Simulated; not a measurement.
**Band extrema and thermoelectric coefficients of BAs**

Wanted: the gap, valleys, effective masses and constant-relaxation-time transport of BAs.

Main program and level: unnamed code; DFT LDA, scalar-relativistic, plane waves, PAW.

Experimental background.

“Basic Physical Properties of Cubic Boron Arsenide” (2019, arxiv:1911.11281) reports for BAs, zinc blende, by UV-visible absorption (single crystal grown by chemical vapor transport, 300 K): band gap (indirect optical gap from absorption edge) 1.82 eV [room-temperature optical absorption edge, not a zero-temperature fundamental gap].

## (1) The starting structure

The structure is cubic, space group F-43m (No. 216). The conventional cell has a = 4.777 Å, b = 4.777 Å, c = 4.777 Å, α = 90.00°, β = 90.00°, γ = 90.00°. Nearest to B lie 4 As at 2.07 Å. Nearest to As lie 4 B at 2.07 Å. Farther neighbours are not listed.

Structure file:

```cif
data_structure
_symmetry_space_group_name_H-M 'F-43m'
_symmetry_Int_Tables_number 216
_cell_length_a 4.7770
_cell_length_b 4.7770
_cell_length_c 4.7770
_cell_angle_alpha 90.000
_cell_angle_beta 90.000
_cell_angle_gamma 90.000
_cell_volume 109.01
loop_
_atom_site_label
_atom_site_type_symbol
_atom_site_symmetry_multiplicity
_atom_site_Wyckoff_symbol
_atom_site_fract_x
_atom_site_fract_y
_atom_site_fract_z
_atom_site_occupancy
B1 B 4 a 0.00000 0.00000 0.00000 1
As1 As 4 c 0.25000 0.25000 0.25000 1
```

## (2) A first look on a coarse mesh

A coarse mesh with broad smearing shows cheaply whether there is a gap and how far the cell is from rest. The later settings follow from it.

File input.yaml:

```yaml
crystal:
  lattice:
    - [0.0, 2.3885, 2.3885]
    - [2.3885, 0.0, 2.3885]
    - [2.3885, 2.3885, 0.0]
  atoms:
    - { symbol: B, position: [0.0, 0.0, 0.0] }
    - { symbol: As, position: [0.75, 0.75, 0.75] }
kpoints:
  mp_grid: { grid: [6, 6, 6] }
hamiltonian:
  xc: lda
scf:
  occupations: { method: gaussian, width: 0.05 }
output:
  forces: true
  stress: true
  eigenvalues: true
```

Run with:

```sh
> dft run input.yaml --threads 8 --pin off --max-ram 16384MiB --backend cpu --events-out ev --progress --plain --runs-dir out
```

Numbers of over 12 decimals in the logs are rounded to 6 here.

What it wrote:

```text
Engine: dft, x86_64-unknown-linux-gnu
Pseudopotentials: kind: paw
Pseudopotential: B, paw, valence charge 3, recommended cutoff 420 eV (normal), B.paw
Pseudopotential: As, paw, valence charge 15, recommended cutoff 420 eV (normal), As.paw
Functional definition: SPW92
  exchange = slater_x
  correlation = pw_c
Crystal: 2 atoms, lattice volume = 27.252 Å³
Basis set: ecut = 420 eV, 531 PW (Γ)
Bands: 13, of which v1, the nominal top of the filled ones, is band 9 counted from 1 (8 counted from 0)
Symmetry: 24 space group operations
Space group: F-43m (ITA 216), of the structure as read, at distance tolerance 3.0e-5 Å
k-points: 16 of 216 (time reversal used)
Non-local potential: B, projectors of the file, l = 0: 2, l = 1: 2, l = 2: 1
Non-local potential: As, projectors of the file, l = 0: 2, l = 1: 2, l = 2: 3, l = 3: 1
PAW form: soft (Blöchl's): semilocal exchange-correlation on the pseudo side does not see the compensation charge
PAW frozen core: B, regenerated for the run's functional, and the local potential with it (the file was generated under x = pbe(κ = 0.804, μ = 0.219515), c = pbe(β = 0.066725))
PAW frozen core: As, regenerated for the run's functional, and the local potential with it (the file was generated under x = pbe(κ = 0.804, μ = 0.219515), c = pbe(β = 0.066725))
PAW one-centre angular grid: B, 110 points (default); XC on 64 Gauss nodes
PAW one-centre angular grid: As, 590 points (default); XC on 64 Gauss nodes
Initial density: superposition of atomic densities (neutral atoms: chi_scale 0, normalization atom), corrected by the library's trained network
Initial wavefunctions: pseudopotential atomic-orbital guess
Functional: x = slater, c = lda
SCF iter   1: F=—  HF=-4923.505003 eV  |F-HF|=—  |Δ(HF+E_count)|=         —  Δρ=7.06e-3  dr2=1.36e-2  ethr=1.77e-3  ⟨swp⟩=5.7  Hψ=1183  notcnv=0
preconditioner: auto → none  [insulator: Δε(μ)=1.226 eV  Ē_g=12.353 eV  σ=0.050 eV  W_gap=1.00  n_scr=8 (ndim 8)  ℏωp=20.1 eV  f_vac=0.001  D(μ)=0.00/eV (n_scr^D=0)  ε∞_Penn≈3.7]
SCF iter   2: F=—  HF=-4923.500691 eV  |F-HF|=—  |Δ(HF+E_count)|=   4.31e-3  Δρ=2.13e-3  dr2=7.51e-4  ethr=7.58e-5  ⟨swp⟩=2.0  Hψ=414  notcnv=0
SCF iter   3: F=—  HF=-4923.500344 eV  |F-HF|=—  |Δ(HF+E_count)|=   3.47e-4  Δρ=1.03e-3  dr2=1.23e-4  ethr=4.17e-6  ⟨swp⟩=2.0  Hψ=350  notcnv=0
SCF iter   4: F=—  HF=-4923.500319 eV  |F-HF|=—  |Δ(HF+E_count)|=   2.58e-5  Δρ=3.61e-4  dr2=1.38e-5  ethr=6.83e-7  ⟨swp⟩=1.0  Hψ=208  notcnv=0
SCF iter   5: F=—  HF=-4923.500317 eV  |F-HF|=—  |Δ(HF+E_count)|=   1.56e-6  Δρ=5.99e-5  dr2=4.02e-7  ethr=7.64e-8  ⟨swp⟩=2.0  Hψ=342  notcnv=0
SCF iter   6: F=-4923.500317 eV  HF=-4923.500317 eV  |F-HF|=2.97e-10  |Δ(HF+E_count)|=   1.28e-8  Δρ=4.95e-6  dr2=2.27e-9  ethr=5.56e-10  ⟨swp⟩=4.8  Hψ=796  notcnv=0
SCF 1 converged in 6 iterations: F = -4923.500317 eV  dr2 = 2.27e-9
  greatest PAW one-centre occupation: 0.999 electrons in one spin orbital (limit 2), on the As atom at site 1 (counted from 0), in its partial waves of l = 2
SCF converged after 6 iterations
Free energy (F): -4923.500317 eV
Harris-Foulkes:  -4923.500317 eV  (|F-HF|=2.97e-10)
Internal energy: -4923.500317 eV  (E = F + TS)
E sigma→0 (E₀):  -4923.500317 eV
Fermi energy:    11.459890 eV
--- Per-component energies (eV) ---
  E_band       = -216.122051
  E_kinetic    = 152.713924
  E_local      = -1703.193198  (includes V_loc(G=0)·N_el)
  E_nonlocal   = -652.022220
  E_hartree    = 941.560418
  E_xc         = -111.066757
  E_vxc        = -117.903471  (∫ρ·V_xc dr)
  E_paw        = -1827.838560  (= ΣΔE_a)
  E_vpaw       = 221.161844  (= ΣTr[D̂ρ^β])
  E_aug_tail   = 0.000008  (compensation charges beyond the density's cutoff)
  E_ewald      = -1725.774997
  E_core_change = 2.121064  (= ΣΔE_core)
  E_smearing   = -0.000000  (= −TS)
  E_closure    = 0.000000  (closes the sum)
  Σ components = -4923.500317   (vs F -4923.500317, Δ=0.00e0)
--- Forces (eV/Å), atoms counted from 1 ---
  atom   1  B     -0.00000000     0.00000000     0.00000000
  atom   2  As    -0.00000000     0.00000000    -0.00000000
  max |Σ_I F_I| component: 5.20e-16 eV/Å
--- Stress (GPa, compression-positive) ---
       -3.895580      -0.000000      -0.000000
       -0.000000      -3.895580       0.000000
       -0.000000       0.000000      -3.895580
  P = ⅓ Tr σ = -3.8956 GPa (-38.956 kbar)
--- Band table (eV; the first three rows and the last of 16) ---
  k-point 0: bands = [... 5 lower, -4.5470, 10.8467, 10.8467, 10.8467, 14.0971, 14.0971, 14.0971, 15.4934]
  k-point 1: bands = [... 5 lower, -4.0959, 7.8988, 10.1668, 10.1668, 14.1066, 14.9811, 14.9811, 17.4417]
  k-point 2: bands = [... 5 lower, -2.8369, 4.1309, 9.3357, 9.3357, 13.6827, 15.6504, 15.6504, 19.4008]
  k-point 15: bands = [... 5 lower, -0.3135, 2.7696, 5.6916, 5.8847, 14.6011, 14.7455, 19.4649, 19.6312]
```

Run time: 0.57 s. Hardware: 8 threads of Intel Xeon at 2.70GHz, shared host; peak memory 0.32 GiB.

A gap read on the k-mesh alone can miss the band edges.

This step gave:

| Item | Value |
| --- | --- |
| free energy | -4923.5003 eV |
| pressure | -3.896 GPa |
| energy per atom | -2461.7502 eV |
| volume per atom | 13.63 Å³ |
| VBM k | 0, 0, 0 |
| CBM k | 0, 0.3333, 0.3333 |
| gap on the ground-state mesh | 1.228 eV |
| direct gap on the ground-state mesh | 3.250 eV |

The cell starts stretched (-3.9 GPa), and the mesh shows a gap of 1.23 eV.

## (3) Run at the given cell

The cell keeps its given size, so that the results do not carry the functional's error in volume. Symmetry or small forces leave the ions in place.

input.yaml, the sections that differ from step 2:

```yaml
kpoints:
  mp_grid: { grid: [10, 10, 10] }
scf:
  occupations: { method: gaussian, width: 0.02 }
output:
  forces: true
  stress: true
  eigenvalues: true
  populations: true
  write_density: true
  write_potential: true
  elf: true
  volumetric_format: npy
# crystal, hamiltonian: as in step 2
```

What it wrote:

```text
[...]
Crystal: 2 atoms, lattice volume = 27.252 Å³
Basis set: ecut = 420 eV, 531 PW (Γ)
Bands: 13, of which v1, the nominal top of the filled ones, is band 9 counted from 1 (8 counted from 0)
Symmetry: 24 space group operations
[...]
k-points: 47 of 1000 (time reversal used)
[...]
SCF iter   1: F=—  HF=-4923.523861 eV  |F-HF|=—  |Δ(HF+E_count)|=         —  Δρ=7.15e-3  dr2=1.40e-2  ethr=1.77e-3  ⟨swp⟩=6.0  Hψ=3360  notcnv=0
[...]
SCF iter   6: F=-4923.519197 eV  HF=-4923.519197 eV  |F-HF|=8.19e-11  |Δ(HF+E_count)|=   1.45e-8  Δρ=4.74e-6  dr2=2.15e-9  ethr=5.56e-10  ⟨swp⟩=7.3  Hψ=3009  notcnv=0
SCF 1 converged in 6 iterations: F = -4923.519197 eV  dr2 = 2.15e-9
[...]
SCF converged after 6 iterations
Free energy (F): -4923.519197 eV
[...]
Internal energy: -4923.519197 eV  (E = F + TS)
E sigma→0 (E₀):  -4923.519197 eV
Fermi energy:    11.405163 eV
[...]
--- Stress (GPa, compression-positive) ---
       -3.927545      -0.000000      -0.000000
        0.000000      -3.927545       0.000000
       -0.000000       0.000000      -3.927545
  P = ⅓ Tr σ = -3.9275 GPa (-39.275 kbar)
--- Band table (eV; the first three rows and the last of 47) ---
  k-point 0: bands = [... 5 lower, -4.5508, 10.8406, 10.8406, 10.8406, 14.0938, 14.0938, 14.0938, 15.4874]
  k-point 1: bands = [... 5 lower, -4.3873, 9.4512, 10.5398, 10.5398, 14.2244, 14.4895, 14.4895, 16.3644]
  k-point 2: bands = [... 5 lower, -3.9050, 7.0942, 9.9673, 9.9673, 14.0121, 15.2045, 15.2045, 17.9550]
  k-point 46: bands = [... 5 lower, -0.2925, 2.8551, 5.4769, 5.7304, 15.3352, 15.6152, 18.6440, 18.6775]
--- Löwdin populations: 2 sites ---
  site symbol       q [e]
     0      B      3.5644
     1     As     14.3988
  spilling = 0.002042 (of n_electrons = 18.000000)
```

Wall time 0.83 s (8 threads); peak memory 0.37 GiB; 3.2 s of CPU time.

Numbers from this step:

* free energy: -4923.5192 eV
* pressure: -3.928 GPa
* energy per atom: -2461.7596 eV
* CBM k: 0, 0.4, 0.4
* gap on the ground-state mesh: 1.129 eV
* direct gap on the ground-state mesh: 3.253 eV

ELF in the ac plane of a cell with a along [110], b along [-110] and c along [001] of the cube at fractional y = 0.000, with atoms of B and As within 0.2 Å of it. It is the smooth field of the valence electrons, not physical close to the nuclei.

Ten even steps from '_' (0.02) to '@' (0.86), each cell a mean:
```
..--++==----==++--..::++++--::--++++::
++++==::____::==++++++++--..__..--++++
**==::________::==**++--..______..--++
--::____________::--::..__________..::
______________________________________
______..::::..__________..::::::..____
____::==++++==::______..--++++++--..__
__..==********==..____--++******++--__
..==++++----++++--..::++**==--==**++::
==**##==::::==##**==++##**::..::**##++
##@@@@**----**@@@@**%%@@%%==::==%%@@%%
==%%@@%%****%%@@%%==**@@@@##**##@@@@**
__++%%%%****%%%%==__::##%%##**##%%##..
```
Columns run along a (6.8 Å), rows up along c (4.8 Å), edges of the conventional cell, whose origin can differ from the input's. Atoms in or near the plane, at fractional coordinates: B at (0.50, 0.00), B at (0.00, 0.00), As at (0.75, 0.25), As at (0.25, 0.25).

Valence density in the ac plane of a cell with a along [110], b along [-110] and c along [001] of the cube at fractional y = 0.000, with atoms of B and As within 0.2 Å of it. It is the smooth field of the valence electrons, not physical close to the nuclei.

Ten steps, logarithmic in the rise over the least value, from '_' (0 e/Å³) to '@' (28 e/Å³), each cell a mean:
```
::::....____....::::::::..______..::::
::....________....::::..__________..::
....____________......______________..
______________________________________
______________________________________
______________________________________
______........____________......______
____..::----::..________..--==--..____
__..::++####++::______..--**%%**--..__
....::**@@@@**::......::==%%@@%%==::..
..::::++%%%%++::::..::::--**%%**--::::
::::::--====--::::::::::::--==--::::::
..::::........::::..::::::......::::::
```
Columns run along a (6.8 Å), rows up along c (4.8 Å), edges of the conventional cell, whose origin can differ from the input's. Atoms in or near the plane, at fractional coordinates: B at (0.50, 0.00), B at (0.00, 0.00), As at (0.75, 0.25), As at (0.25, 0.25).

Electrostatic potential energy in the ac plane of a cell with a along [110], b along [-110] and c along [001] of the cube at fractional y = 0.000, with atoms of B and As within 0.2 Å of it. With pseudopotentials it is smooth inside the atoms' cores, unlike the true potential.

Ten even steps from '0' (-42 eV) to '9' (17 eV), each cell a mean:
```
0378998730168999861
5789999875689999986
8899999988899999998
9999999999999999999
9999999999999999999
9999999999999999999
9998888999998888899
9986666899987666789
9866886689986797689
9867997689876999678
7866996687776898677
2576666752377666773
0278778720058878850
```
Columns run along a (6.8 Å; values clipped at the 3rd and 97th percentile), rows up along c (4.8 Å), edges of the conventional cell, whose origin can differ from the input's. Atoms in or near the plane, at fractional coordinates: B at (0.50, 0.00), B at (0.00, 0.00), As at (0.75, 0.25), As at (0.25, 0.25).

## (4) Bands over the whole zone

Transport needs the bands over the whole zone. They are solved at fixed density on 18×18×18 points, with empty bands.

input.yaml, the sections that differ from step 3:

```yaml
kpoints:
  mp_grid: { grid: [10, 10, 10] }
  band_path:
    path:
      - [[0.0, 0.0, 0.0], [-0.5, -0.5, 0.0], [-0.375, -0.375, 0.25]]
      - [[-0.375, 0.0, 0.375], [0.0, 0.0, 0.0], [0.0, 0.0, 0.5], [-0.5, -0.25, 0.25], [-0.5, -0.5, 0.0]]
    npoints: 8
scf:
  occupations: { method: gaussian, width: 0.01 }
  n_extra_bands: 8
output:
  eigenvalues: true
  boltztrap: { nscf_kmesh: [18, 18, 18] }
checkpoint:
  read: start.run
  write: ck
  compress: false
  write_wavefunctions: false
  write_every: 100000
# crystal, hamiltonian: as in step 3
```

What it wrote:

```text
[...]
Crystal: 2 atoms, lattice volume = 27.252 Å³
Basis set: ecut = 420 eV, 531 PW (Γ)
Bands: 17, of which v1, the nominal top of the filled ones, is band 9 counted from 1 (8 counted from 0)
Symmetry: 24 space group operations
[...]
k-points: 47 of 1000 (time reversal used)
[...]
Stability of the state it starts from, as read at its close in the unpolarized treatment: not read negative (Ritz values of 1 − χ₀K, real part plus size of imaginary part, from 1.0 to 2.1, by its mixing steps under the symmetry group of the SCF that read it)
[...]
iter 1 solved again at ethr=1.51e-7 eV; its pass at ethr=3.10e-3 eV (dr2=2.72e-5 eV) is discarded
SCF iter   1: F=—  HF=-4923.519197 eV  |F-HF|=—  |Δ(HF+E_count)|=         —  Δρ=4.67e-6  dr2=2.10e-9  ethr=1.51e-7  ⟨swp⟩=3.1  Hψ=6373  notcnv=0
eigensolver tolerance schedule: the retry pair's looser diagonalisation over-reported the residual by 12972.52 of it (diagonalisation noise at 1.73 of the residual, at the tolerance the schedule requests for it); recorded, not acted on — ethr = c·dr2/N_el stays at c = 1.0e-1
[...]
SCF iter   2: F=-4923.519197 eV  HF=-4923.519197 eV  |F-HF|=1.29e-10  |Δ(HF+E_count)|=   2.05e-8  Δρ=2.43e-6  dr2=6.02e-10  ethr=1.17e-11  ⟨swp⟩=3.6  Hψ=2179  notcnv=0
SCF 1 converged in 2 iterations: F = -4923.519197 eV  dr2 = 6.02e-10
[...]
NSCF: frozen V_eff on 50 k-points
[...]
SCF converged after 2 iterations
Free energy (F): -4923.519197 eV
[...]
Internal energy: -4923.519197 eV  (E = F + TS)
E sigma→0 (E₀):  -4923.519197 eV
Fermi energy:    11.405250 eV
[...]
--- Band table (eV; the first three rows and the last of 47) ---
  k-point 0: bands = [... 5 lower, -4.5508, 10.8406, 10.8406, 10.8406, 14.0938, 14.0938, 14.0938, 15.4874, ... 4 higher]
  k-point 1: bands = [... 5 lower, -4.3873, 9.4512, 10.5398, 10.5398, 14.2244, 14.4895, 14.4895, 16.3644, ... 4 higher]
  k-point 2: bands = [... 5 lower, -3.9050, 7.0942, 9.9673, 9.9673, 14.0121, 15.2045, 15.2045, 17.9550, ... 4 higher]
  k-point 46: bands = [... 5 lower, -0.2925, 2.8551, 5.4768, 5.7304, 15.3352, 15.6152, 18.6440, 18.6775, ... 4 higher]
```

Wall time 1.4 s (8 threads); peak memory 0.36 GiB.

The electronic bands at the labelled points (eV, zero at the Fermi level of the run; v1 is the highest filled band, c1 the lowest empty one):

```tsv
point	v3	v2	v1	c1	c2	c3	c4
Γ	-0.56	-0.56	-0.56	2.69	2.69	2.69	4.08
halfway	-4.63	-3.26	-3.26	1.05	3.91	6.78	6.78
X	-8.98	-4.63	-4.63	0.78	0.87	10.69	10.69
halfway	-8.87	-5.47	-4.48	0.98	2.18	10.04	10.12
U	-8.59	-6.53	-4.04	1.43	4.92	8.59	9.10
jump to K	-8.59	-6.53	-4.04	1.43	4.92	8.59	9.10
halfway	-5.67	-4.34	-1.70	3.37	4.31	5.17	6.35
Γ	-0.56	-0.56	-0.56	2.69	2.69	2.69	4.08
halfway	-5.49	-1.71	-1.71	2.47	4.06	4.06	7.24
L	-9.31	-2.38	-2.38	2.11	4.20	4.20	8.15
halfway	-8.79	-5.11	-3.63	3.35	4.17	6.83	8.39
W	-8.49	-6.06	-5.76	4.63	5.29	6.14	6.48
halfway	-8.77	-5.38	-5.26	2.31	2.35	9.07	9.31
X	-8.98	-4.63	-4.63	0.78	0.87	10.69	10.69
```

The electronic bands as a text plot (rows in eV, shown from -8.6 to 4.1 only):

```
    3.8 |+    ++                 ++++ ++   ++       ++ ++   +
    3.3 | +                   ++++++++   ++          ++
    2.8 |+      ++      +   ++       +++++++        +
    2.2 | +            +                    ++++++++         +
    1.7 |  +++    +        +                                  +
    1.2 |     ++   ++ +++++                                    ++
    0.7 |       +++++++                                         +
    0.1 |
   -0.4 |*                           ***
   -0.9 | *                      *****  ***
   -1.5 |                       *    *  *  **
   -2.0 |  **                      **        ***
   -2.5 |    *                **         **     *****
   -3.0 |    ***            **   ****                *
   -3.6 |                  *                        * *
   -4.1 |       ***      **     ***        *         * *
   -4.6 |     **   ******                               *      **
   -5.1 |             *       **                      *  *   **
   -5.7 |              **       *           *          *  ***
   -6.2 |       **       *  **                          ****
   -6.7 |                 **  **             **
   -7.2 |         *
   -7.8 |                   **
   -8.3 |          **      *                   *        ****
         Γ           X  U|K            Γ         L        W     X
```

The path shows an indirect gap of 1.15 eV (valence top at Γ, conduction bottom between Γ and X). The least direct gap is 3.25 eV.

## (5) Locating the extrema

An extremum need not lie on a mesh point. Small steps around each candidate give slope and curvature, and a Newton step moves towards the true extremum.

input.yaml, the sections that differ from step 4:

```yaml
kpoints:
  mp_grid: { grid: [10, 10, 10] }
output:
  eigenvalues: true
  eigenstates:
    kpoints:
      - [0.0, 0.388888889, 0.388888889]
      - [0.0, 0.41294515, 0.41294515]
      - [0.024056261, 0.388888889, 0.41294515]
      - [0.024056261, 0.41294515, 0.388888889]
      - [0.017010345, 0.405899234, 0.42290958]
      - [-0.017010345, 0.405899234, 0.388888889]
      - [0.017010345, 0.42290958, 0.405899234]
      - [-0.017010345, 0.388888889, 0.405899234]
      - [0.034020691, 0.405899234, 0.405899234]
      - [0.0, 0.371878543, 0.405899234]
      - [0.0, 0.364832628, 0.364832628]
      - [-0.024056261, 0.388888889, 0.364832628]
      - [-0.024056261, 0.364832628, 0.388888889]
      - [-0.017010345, 0.371878543, 0.354868198]
      - [0.017010345, 0.371878543, 0.388888889]
      - [-0.017010345, 0.354868198, 0.371878543]
      - [0.017010345, 0.388888889, 0.371878543]
      - [-0.034020691, 0.371878543, 0.371878543]
      - [0.0, 0.405899234, 0.371878543]
# crystal, hamiltonian, scf, checkpoint: as in step 4
```

What it wrote:

```text
[...]
Crystal: 2 atoms, lattice volume = 27.252 Å³
Basis set: ecut = 420 eV, 531 PW (Γ)
Bands: 17, of which v1, the nominal top of the filled ones, is band 9 counted from 1 (8 counted from 0)
Symmetry: 24 space group operations
[...]
k-points: 47 of 1000 (time reversal used)
[...]
SCF iter   2: F=-4923.519197 eV  HF=-4923.519197 eV  |F-HF|=1.29e-10  |Δ(HF+E_count)|=   2.05e-8  Δρ=2.43e-6  dr2=6.02e-10  ethr=1.17e-11  ⟨swp⟩=3.6  Hψ=2179  notcnv=0
SCF 1 converged in 2 iterations: F = -4923.519197 eV  dr2 = 6.02e-10
[...]
SCF converged after 2 iterations
Free energy (F): -4923.519197 eV
[...]
Internal energy: -4923.519197 eV  (E = F + TS)
E sigma→0 (E₀):  -4923.519197 eV
Fermi energy:    11.405250 eV
[...]
--- Band table (eV; the first three rows and the last of 47) ---
  k-point 0: bands = [... 5 lower, -4.5508, 10.8406, 10.8406, 10.8406, 14.0938, 14.0938, 14.0938, 15.4874, ... 4 higher]
  k-point 1: bands = [... 5 lower, -4.3873, 9.4512, 10.5398, 10.5398, 14.2244, 14.4895, 14.4895, 16.3644, ... 4 higher]
  k-point 2: bands = [... 5 lower, -3.9050, 7.0942, 9.9673, 9.9673, 14.0121, 15.2045, 15.2045, 17.9550, ... 4 higher]
  k-point 46: bands = [... 5 lower, -0.2925, 2.8551, 5.4768, 5.7304, 15.3352, 15.6152, 18.6440, 18.6775, ... 4 higher]
```

Elapsed: 0.85 s, on 8 threads; peak memory 0.36 GiB; 3.1 s of CPU time.

[end of part 1 of 2]

[Launcher and loader lines and one remark on files are left out of these logs.]

[Logs are printed without paths, hosts, clocks, repeated set-up lines and the standing remarks that a program may print on its own settings, such as how far it seeks lower states.]

[Hosts, paths, dates, database ids (printed as entryN), source tags and the programs' standing remarks are cut or masked in the printed files.]
